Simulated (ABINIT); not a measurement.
# Quasiparticle gap of TlBr (Pm-3m) in ABINIT, part 2 of 3

Aim: the G0W0 gap of TlBr (Pm-3m) on PBE, step by step.

ABINIT 10.8.3; PBE and many-body steps on it, plane waves. Known limits of the many-body steps: not at the basis limit; exchange with frozen shells missing; no spin-orbit coupling; coarse k mesh.

So far. Step 2 (Ground state): The gap is direct, at (0.500, 0.000, 0.000).

**3. Bands along the symmetry lines**

Level of this step: DFT, PBE, plane waves, norm-conserving pseudopotentials (ABINIT).

The cheap functional maps the bands first; the places of the edges decide which points the dearer methods must see.

run.abi reads:

```
acell 3*1.0 Angstrom
rprim 
  3.980000000000 0.000000000000 0.000000000000
  0.000000000000 3.980000000000 0.000000000000
  0.000000000000 0.000000000000 3.980000000000
ntypat 2
znucl 81 35
natom 2
typat 1 2
xred 
  0.000000000000 0.000000000000 0.000000000000
  0.500000000000 0.500000000000 0.500000000000
pp_dirpath "pseudos"
pseudos "Tl.upf, Br.upf"
ecut 27
iscf -2
irdden 1
kptopt 0
nkpt 50
kpt 
  0.00000000 0.00000000 0.00000000
  0.00000000 0.06250000 0.00000000
  0.00000000 0.12500000 0.00000000
  0.00000000 0.18750000 0.00000000
  0.00000000 0.25000000 0.00000000
  0.00000000 0.31250000 0.00000000
  0.00000000 0.37500000 0.00000000
  0.00000000 0.43750000 0.00000000
  0.00000000 0.50000000 0.00000000
  0.06250000 0.50000000 0.00000000
  0.12500000 0.50000000 0.00000000
  0.18750000 0.50000000 0.00000000
  0.25000000 0.50000000 0.00000000
  0.31250000 0.50000000 0.00000000
  0.37500000 0.50000000 0.00000000
  0.43750000 0.50000000 0.00000000
  0.50000000 0.50000000 0.00000000
  0.43750000 0.43750000 0.00000000
  0.37500000 0.37500000 0.00000000
  0.31250000 0.31250000 0.00000000
  0.25000000 0.25000000 0.00000000
  0.18750000 0.18750000 0.00000000
  0.12500000 0.12500000 0.00000000
  0.06250000 0.06250000 0.00000000
  0.00000000 0.00000000 0.00000000
  0.06250000 0.06250000 0.06250000
  0.12500000 0.12500000 0.12500000
  0.18750000 0.18750000 0.18750000
  0.25000000 0.25000000 0.25000000
  0.31250000 0.31250000 0.31250000
  0.37500000 0.37500000 0.37500000
  0.43750000 0.43750000 0.43750000
  0.50000000 0.50000000 0.50000000
  0.43750000 0.50000000 0.43750000
  0.37500000 0.50000000 0.37500000
  0.31250000 0.50000000 0.31250000
  0.25000000 0.50000000 0.25000000
  0.18750000 0.50000000 0.18750000
  0.12500000 0.50000000 0.12500000
  0.06250000 0.50000000 0.06250000
  0.00000000 0.50000000 0.00000000
  0.50000000 0.50000000 0.50000000
  0.50000000 0.50000000 0.43750000
  0.50000000 0.50000000 0.37500000
  0.50000000 0.50000000 0.31250000
  0.50000000 0.50000000 0.25000000
  0.50000000 0.50000000 0.18750000
  0.50000000 0.50000000 0.12500000
  0.50000000 0.50000000 0.06250000
  0.50000000 0.50000000 0.00000000
istwfk *1
nband 17
nbdbuf 2
tolwfr 1e-08
nstep 40
prtwf 0
prtvol 0
indata_prefix "in"
outdata_prefix "out"
tmpdata_prefix "tmp"
```

Started as:

```console
OMP_NUM_THREADS=1 mpirun -n 4 abinit run.abi > log
```

Numbers of over 12 decimals in the logs are rounded to 6 here.

The program printed:

```text
.Version 10.8.3 of ABINIT. v10.8.2 released Aug 2026.

 Symmetries : space group Pm -3 m (#221); Bravais cP (primitive cubic)
[... echo of the input left out ...]
== DATASET  1 ==================================================================
-   mpi_nproc: 4, omp_nthreads: 1 (-1 if OMP is not activated)

--- !DatasetInfo
iteration_state: {dtset: 1, }
dimensions: {natom: 2, nkpt: 50, mband: 17, nsppol: 1, nspinor: 1, nspden: 1, mpw: 2897, }
cutoff_energies: {ecut:  27.0, pawecutdg:  -1.0, }
electrons: {nelect:   2.00000000E+01, charge:   0.00000000E+00, occopt:   1.00000000E+00, tsmear:   1.00000000E-02, }

 Real(R)+Recip(G) space primitive vectors, cartesian coordinates (Bohr,Bohr^-1):
 R(1)=  7.5211100  0.0000000  0.0000000  G(1)=  0.1329591  0.0000000  0.0000000
 R(2)=  0.0000000  7.5211100  0.0000000  G(2)=  0.0000000  0.1329591  0.0000000
 R(3)=  0.0000000  0.0000000  7.5211100  G(3)=  0.0000000  0.0000000  0.1329591
 Unit cell volume ucvol=  4.2544735E+02 bohr^3
 Angles (23,13,12)=  9.00000000E+01  9.00000000E+01  9.00000000E+01 degrees

 getcut: wavevector=  0.0000  0.0000  0.0000  ngfft=  36  36  36
         ecut(hartree)=     27.000   => boxcut(ratio)=   2.04632

--- Pseudopotential description ------------------------------------------------
- Tl Generated using ONCVPSP code by D. R. Hamann
- 81.00000  13.00000  171031                  znucl, zion, pspdat
12 -101130 2 -1 2032                          pspcod,pspxc,lmax,lloc,mmax
     nproj     2     2     2
  pspatm : epsatm=   37.39256818
         --- l  ekb(1:nproj) -->
             0    6.295440    0.907352
             1    4.391343    0.897014
             2   -2.699491   -0.589612
 pspatm: atomic psp has been read  and splines computed

- Br Generated using ONCVPSP code by D. R. Hamann
- 35.00000   7.00000  171031                  znucl, zion, pspdat
12 -101130 2 -1 1098                          pspcod,pspxc,lmax,lloc,mmax
     nproj     2     2     2
  pspatm : epsatm=   11.64859065
         --- l  ekb(1:nproj) -->
[...]
pspatm: atomic psp has been read  and splines computed

--------------------------------------------------------------------------------

================================================================================
 prteigrs : about to open file out_EIG
 Non-SCF case, kpt    1 (  0.00000  0.00000  0.00000), residuals and eigenvalues=
  9.14E-09  3.42E-09  5.90E-09  3.36E-09  2.97E-09  4.30E-09  8.05E-09  2.50E-09
  3.54E-09  9.97E-09  5.56E-09  7.96E-09  7.90E-09  6.10E-09  6.12E-09  1.12E-05
  1.97E-05
 -4.2420E-01 -2.9061E-01 -2.9061E-01 -2.8411E-01 -2.8411E-01 -2.8411E-01
 -9.0381E-02  3.2800E-02  3.2800E-02  3.2800E-02  3.3848E-01  3.3848E-01
  3.4607E-01  3.4607E-01  3.4607E-01  4.9017E-01  5.7558E-01
 Non-SCF case, kpt    2 (  0.00000  0.06250  0.00000), residuals and eigenvalues=
[...]
Non-SCF case, kpt    3 (  0.00000  0.12500  0.00000), residuals and eigenvalues=
[...]
1.91E-04
[...]
3.3807E-01  3.4212E-01  3.7835E-01  5.2263E-01  5.6828E-01
[...]
Non-SCF case, kpt   49 (  0.50000  0.50000  0.06250), residuals and eigenvalues=
[...]
3.3502E-01  3.6878E-01  4.7167E-01  4.7167E-01  4.7996E-01
 Non-SCF case, kpt   50 (  0.50000  0.50000  0.00000), residuals and eigenvalues=
[...]
-4.1135E-01 -2.8794E-01 -2.8570E-01 -2.8570E-01 -2.8426E-01 -2.8223E-01
 -5.7283E-02 -2.6986E-02 -2.6986E-02  5.4264E-02  2.5967E-01  2.5967E-01
  3.5189E-01  3.6351E-01  4.6056E-01  4.6717E-01  4.6717E-01

--- !ResultsGS
iteration_state: {dtset: 1, }
comment   : Summary of ground state results
lattice_vectors:
- [  7.5211100,   0.0000000,   0.0000000, ]
- [  0.0000000,   7.5211100,   0.0000000, ]
- [  0.0000000,   0.0000000,   7.5211100, ]
lattice_lengths: [   7.52111,    7.52111,    7.52111, ]
lattice_angles: [ 90.000,  90.000,  90.000, ] # degrees, (23, 13, 12)
lattice_volume:   4.2544735E+02
convergence: {deltae:  0.000E+00, res2:  0.000E+00, residm:  9.984E-09, diffor:  0.000E+00, }
etotal    :  -7.66013434E+01
entropy   :   0.00000000E+00
fermie    :   8.04876558E-02
cartesian_stress_tensor: null
pressure_GPa: null
xred      :
- [  0.0000E+00,   0.0000E+00,   0.0000E+00, Tl]
- [  5.0000E-01,   5.0000E-01,   5.0000E-01, Br]
cartesian_forces: null
force_length_stats: {min: null, max: null, mean: null, }

 Integrated electronic density in atomic spheres:
 ------------------------------------------------
 Atom  Sphere_radius  Integrated_density
[...]
================================================================================

 ----iterations are completed or convergence reached----

 Mean square residual over all n,k,spin=   54.704E-10; max=  99.840E-10
 reduced coordinates (array xred) for    2 atoms
       0.000000000000      0.000000000000      0.000000000000
       0.500000000000      0.500000000000      0.500000000000

 cartesian coordinates (angstrom) at end:
    1      0.000000     0.000000     0.000000
    2      1.990000     1.990000     1.990000
 length scales=  1.889726125908  1.889726125908  1.889726125908 bohr
              =  1.000000000000  1.000000000000  1.000000000000 angstroms
 prteigrs : about to open file out_EIG
 Eigenvalues (hartree) for nkpt=  50  k points:
 kpt#   1, nband= 17, wtk=  1.00000, kpt=  0.0000  0.0000  0.0000 (reduced coord)
[...]
kpt#   2, nband= 17, wtk=  1.00000, kpt=  0.0000  0.0625  0.0000 (reduced coord)
[...]
kpt#   3, nband= 17, wtk=  1.00000, kpt=  0.0000  0.1250  0.0000 (reduced coord)
[...]
kpt#  49, nband= 17, wtk=  1.00000, kpt=  0.5000  0.5000  0.0625 (reduced coord)
[...]
0.47996
 kpt#  50, nband= 17, wtk=  1.00000, kpt=  0.5000  0.5000  0.0000 (reduced coord)
  -0.41135   -0.28794   -0.28570   -0.28570   -0.28426   -0.28223   -0.05728   -0.02699
  -0.02699    0.05426    0.25967    0.25967    0.35189    0.36351    0.46056    0.46717
   0.46717

== END DATASET(S) ==============================================================
================================================================================

 -outvars: echo values of variables after computation  --------
            nband          17
             nkpt          50
          spgroup         221
 [... the other variables as echoed above ...]

 Calculation completed.
```

It took 10 s on 4 MPI ranks of Arm Neoverse V1, shared host; peak memory 0.27 GiB.

This step gave:

```yaml
gap: 1.863 eV
k_of_the_valence_top: 0, 0.5, 0
k_of_the_conduction_bottom: 0, 0.5, 0
least_direct_gap: 1.863 eV
```

The gap is 1.863 eV, as in the run before at this level.

Electronic bands along the path, in eV, zero at the top of the highest filled band:

| point | band 7 | band 8 | band 9 | band 10 | band 11 | band 12 | band 13 | band 14 |
| --- | --- | --- | --- | --- | --- | --- | --- | --- |
| Γ | -4.65 | -1.30 | -1.30 | -1.30 | 7.02 | 7.02 | 7.23 | 7.23 |
| halfway | -5.10 | -1.06 | -1.06 | -0.92 | 4.08 | 6.49 | 6.49 | 7.40 |
| X | -5.53 | -0.80 | -0.80 | 0.00 | 1.86 | 5.77 | 5.77 | 8.04 |
| halfway | -5.00 | -2.09 | -1.12 | -0.76 | 3.40 | 5.11 | 6.39 | 8.69 |
| M | -3.75 | -2.92 | -2.92 | -0.71 | 4.88 | 4.88 | 7.39 | 7.70 |
| halfway | -4.99 | -2.18 | -0.91 | -0.37 | 3.63 | 5.45 | 6.50 | 8.66 |
| Γ | -4.65 | -1.30 | -1.30 | -1.30 | 7.02 | 7.02 | 7.23 | 7.23 |
| halfway | -4.73 | -1.84 | -1.84 | -0.57 | 4.45 | 4.45 | 4.91 | 10.01 |
| R | -2.76 | -1.92 | -1.92 | -1.92 | 2.15 | 2.15 | 2.15 | 12.81 |
| halfway | -4.47 | -2.06 | -1.43 | -1.39 | 3.49 | 3.65 | 5.83 | 9.77 |
| X | -5.53 | -0.80 | -0.80 | 0.00 | 1.86 | 5.77 | 5.77 | 8.04 |
| jump to R | -2.76 | -1.92 | -1.92 | -1.92 | 2.15 | 2.15 | 2.15 | 12.81 |
| halfway | -3.34 | -2.49 | -2.49 | -1.38 | 3.42 | 3.42 | 4.13 | 9.71 |
| M | -3.75 | -2.92 | -2.92 | -0.71 | 4.88 | 4.88 | 7.39 | 7.70 |

The electronic bands as a text plot (rows in eV, shown from -8.0 to 7.2 only):

```
    6.9 |+++         +  +++   +++++                             +
    6.3 |+  +++    ++      +++ +++ +++               ++++      +
    5.6 | +    ++++         ++++                    +   ++
    5.0 |  +       +++++++++         ++++++           ++      + +
    4.4 |   +        +  ++    +         ++        ++ +       + +
    3.7 |                 ++++            +++    +  +        ++
    3.1 |    +     ++                      ++    +++ +++    +
    2.5 |     +   +                          +  ++      + ++
    1.8 |      +++                            ++         +
    1.2 |
    0.6 |
   -0.1 |      ****         **        **                **
   -0.7 |   ********************     *  **           *****     **
   -1.3 |****     * *     *   ********    *       ******    ***
   -2.0 |          ***      ***       ****************    **
   -2.6 |            ** ****                  ***         * *****
   -3.2 |              *                     *   *         ****
   -3.9 |             ****                 **     **           **
   -4.5 |**          *    *     *****   ***         *
   -5.1 |  ****   ***      *****     ***             ***
   -5.8 |      ***                                      **
   -6.4 |
   -7.0 |
   -7.7 |
         Γ      X      M          Γ            R        X|R     M
```

**4. Empty states on the mesh, 2×2×2 mesh, 55 bands**

The sums over transitions need many empty states on a uniform mesh; this step solves for them.

run.abi reads:

```
acell 3*1.0 Angstrom
rprim 
  3.980000000000 0.000000000000 0.000000000000
  0.000000000000 3.980000000000 0.000000000000
  0.000000000000 0.000000000000 3.980000000000
ntypat 2
znucl 81 35
natom 2
typat 1 2
xred 
  0.000000000000 0.000000000000 0.000000000000
  0.500000000000 0.500000000000 0.500000000000
pp_dirpath "pseudos"
pseudos "Tl.upf, Br.upf"
ecut 27
ngkpt 2 2 2
nshiftk 1
shiftk 0 0 0
kptopt 1
chksymbreak 0
iscf -2
irdden 1
istwfk *1
nband 55
nbdbuf 4
tolwfr 1e-09
nstep 60
prtvol 0
indata_prefix "in"
outdata_prefix "out"
tmpdata_prefix "tmp"
```

The program printed:

```text
.Version 10.8.3 of ABINIT. v10.8.2 released Aug 2026.

 Symmetries : space group Pm -3 m (#221); Bravais cP (primitive cubic)
[... echo of the input left out ...]
== DATASET  1 ==================================================================
-   mpi_nproc: 4, omp_nthreads: 1 (-1 if OMP is not activated)

--- !DatasetInfo
iteration_state: {dtset: 1, }
dimensions: {natom: 2, nkpt: 4, mband: 55, nsppol: 1, nspinor: 1, nspden: 1, mpw: 2897, }
cutoff_energies: {ecut:  27.0, pawecutdg:  -1.0, }
electrons: {nelect:   2.00000000E+01, charge:   0.00000000E+00, occopt:   1.00000000E+00, tsmear:   1.00000000E-02, }

 Real(R)+Recip(G) space primitive vectors, cartesian coordinates (Bohr,Bohr^-1):
 R(1)=  7.5211100  0.0000000  0.0000000  G(1)=  0.1329591  0.0000000  0.0000000
 R(2)=  0.0000000  7.5211100  0.0000000  G(2)=  0.0000000  0.1329591  0.0000000
 R(3)=  0.0000000  0.0000000  7.5211100  G(3)=  0.0000000  0.0000000  0.1329591
 Unit cell volume ucvol=  4.2544735E+02 bohr^3
 Angles (23,13,12)=  9.00000000E+01  9.00000000E+01  9.00000000E+01 degrees

 getcut: wavevector=  0.0000  0.0000  0.0000  ngfft=  36  36  36
         ecut(hartree)=     27.000   => boxcut(ratio)=   2.04632

--- Pseudopotential description ------------------------------------------------
- Tl Generated using ONCVPSP code by D. R. Hamann
- 81.00000  13.00000  171031                  znucl, zion, pspdat
12 -101130 2 -1 2032                          pspcod,pspxc,lmax,lloc,mmax
     nproj     2     2     2
  pspatm : epsatm=   37.39256818
         --- l  ekb(1:nproj) -->
             0    6.295440    0.907352
             1    4.391343    0.897014
             2   -2.699491   -0.589612
 pspatm: atomic psp has been read  and splines computed

- Br Generated using ONCVPSP code by D. R. Hamann
- 35.00000   7.00000  171031                  znucl, zion, pspdat
12 -101130 2 -1 1098                          pspcod,pspxc,lmax,lloc,mmax
     nproj     2     2     2
  pspatm : epsatm=   11.64859065
         --- l  ekb(1:nproj) -->
[...]
pspatm: atomic psp has been read  and splines computed

--------------------------------------------------------------------------------

================================================================================
 prteigrs : about to open file out_EIG
 Non-SCF case, kpt    1 (  0.00000  0.00000  0.00000), residuals and eigenvalues=
  3.50E-10  3.57E-10  5.07E-10  1.75E-10  1.84E-10  6.61E-10  4.46E-10  2.94E-10
  5.85E-10  6.33E-10  4.49E-10  6.09E-10  1.50E-10  3.84E-10  8.68E-10  3.13E-10
  1.55E-10  3.27E-10  8.12E-10  2.03E-10  5.88E-10  7.75E-10  3.31E-10  7.05E-10
[...]
3.48E-10  5.81E-10  5.23E-10  4.72E-09  3.69E-06  9.81E-10  1.54E-08
 -4.2420E-01 -2.9061E-01 -2.9061E-01 -2.8411E-01 -2.8411E-01 -2.8411E-01
 -9.0381E-02  3.2800E-02  3.2800E-02  3.2800E-02  3.3848E-01  3.3848E-01
  3.4607E-01  3.4607E-01  3.4607E-01  4.9017E-01  5.7558E-01  5.7558E-01
[...]
1.3848E+00  1.3848E+00  1.4649E+00  1.4649E+00  1.4649E+00  1.5701E+00
  1.5701E+00  1.5701E+00  1.5764E+00  1.6112E+00  1.6112E+00  1.6335E+00
  1.6335E+00
 prteigrs : prtvol=0 or 1, do not print more k-points.

--- !ResultsGS
iteration_state: {dtset: 1, }
comment   : Summary of ground state results
lattice_vectors:
- [  7.5211100,   0.0000000,   0.0000000, ]
- [  0.0000000,   7.5211100,   0.0000000, ]
- [  0.0000000,   0.0000000,   7.5211100, ]
lattice_lengths: [   7.52111,    7.52111,    7.52111, ]
lattice_angles: [ 90.000,  90.000,  90.000, ] # degrees, (23, 13, 12)
lattice_volume:   4.2544735E+02
convergence: {deltae:  0.000E+00, res2:  0.000E+00, residm:  9.879E-10, diffor:  0.000E+00, }
etotal    :  -7.66013434E+01
entropy   :   0.00000000E+00
fermie    :   8.04876558E-02
cartesian_stress_tensor: null
pressure_GPa: null
xred      :
- [  0.0000E+00,   0.0000E+00,   0.0000E+00, Tl]
- [  5.0000E-01,   5.0000E-01,   5.0000E-01, Br]
cartesian_forces: null
force_length_stats: {min: null, max: null, mean: null, }

 Integrated electronic density in atomic spheres:
 ------------------------------------------------
 Atom  Sphere_radius  Integrated_density
[...]
================================================================================

 ----iterations are completed or convergence reached----

 Mean square residual over all n,k,spin=   50.958E-11; max=  98.795E-11
 reduced coordinates (array xred) for    2 atoms
       0.000000000000      0.000000000000      0.000000000000
       0.500000000000      0.500000000000      0.500000000000

 cartesian coordinates (angstrom) at end:
    1      0.000000     0.000000     0.000000
    2      1.990000     1.990000     1.990000
 length scales=  1.889726125908  1.889726125908  1.889726125908 bohr
              =  1.000000000000  1.000000000000  1.000000000000 angstroms
 prteigrs : about to open file out_EIG
 Eigenvalues (hartree) for nkpt=   4  k points:
 kpt#   1, nband= 55, wtk=  0.12500, kpt=  0.0000  0.0000  0.0000 (reduced coord)
[...]
1.15468    1.15468    1.20155    1.20155    1.20155    1.35438    1.37017    1.37017
   1.37017    1.38484    1.38484    1.38484    1.46491    1.46491    1.46491    1.57015
   1.57015    1.57015    1.57638    1.61121    1.61124    1.63351    1.63351
 prteigrs : prtvol=0 or 1, do not print more k-points.

== END DATASET(S) ==============================================================
================================================================================

 -outvars: echo values of variables after computation  --------
            nband          55
             nkpt           4
          spgroup         221
 [... the other variables as echoed above ...]

 Calculation completed.
```

Run time: 6.2 s. Hardware: 4 MPI ranks; peak memory 0.25 GiB; 25 s of CPU time.

This step gave:

| Property | Result |
| --- | --- |
| gap | 1.863 eV |
| k of the valence top | 0.5, 0, 0 |
| k of the conduction bottom | 0.5, 0, 0 |
| least direct gap | 1.863 eV |
| k points computed | 4 |
| lowest point of the top converged band, above the valence top | 37.98 eV |

On this mesh the gap is 1.863 eV.

[end of part 2 of 3]

[Paths, hosts, dates, memory and timing lines, banners, echoed tables and standing remarks are left out of the program output.]

[Logs are printed without paths, hosts, clocks, repeated set-up lines and the standing remarks that a program may print on its own settings, such as how far it seeks lower states.]

[Runs of the session that timed out or met a known fault of the program may be left out.]

[Hosts, paths, dates, database ids (printed as entryN), source tags and the programs' standing remarks are cut or masked in the printed files.]

[G0W0 gaps are taken among the corrected bands and points alone; a level outside them can change the order at an edge.]

[Where the unnamed code stands beside ABINIT at settings called matched, ABINIT's density can come from a denser mesh and the files from another edition; pairs whose starting gaps differed by over 0.03 eV were left out, so agreement reads better than it is.]
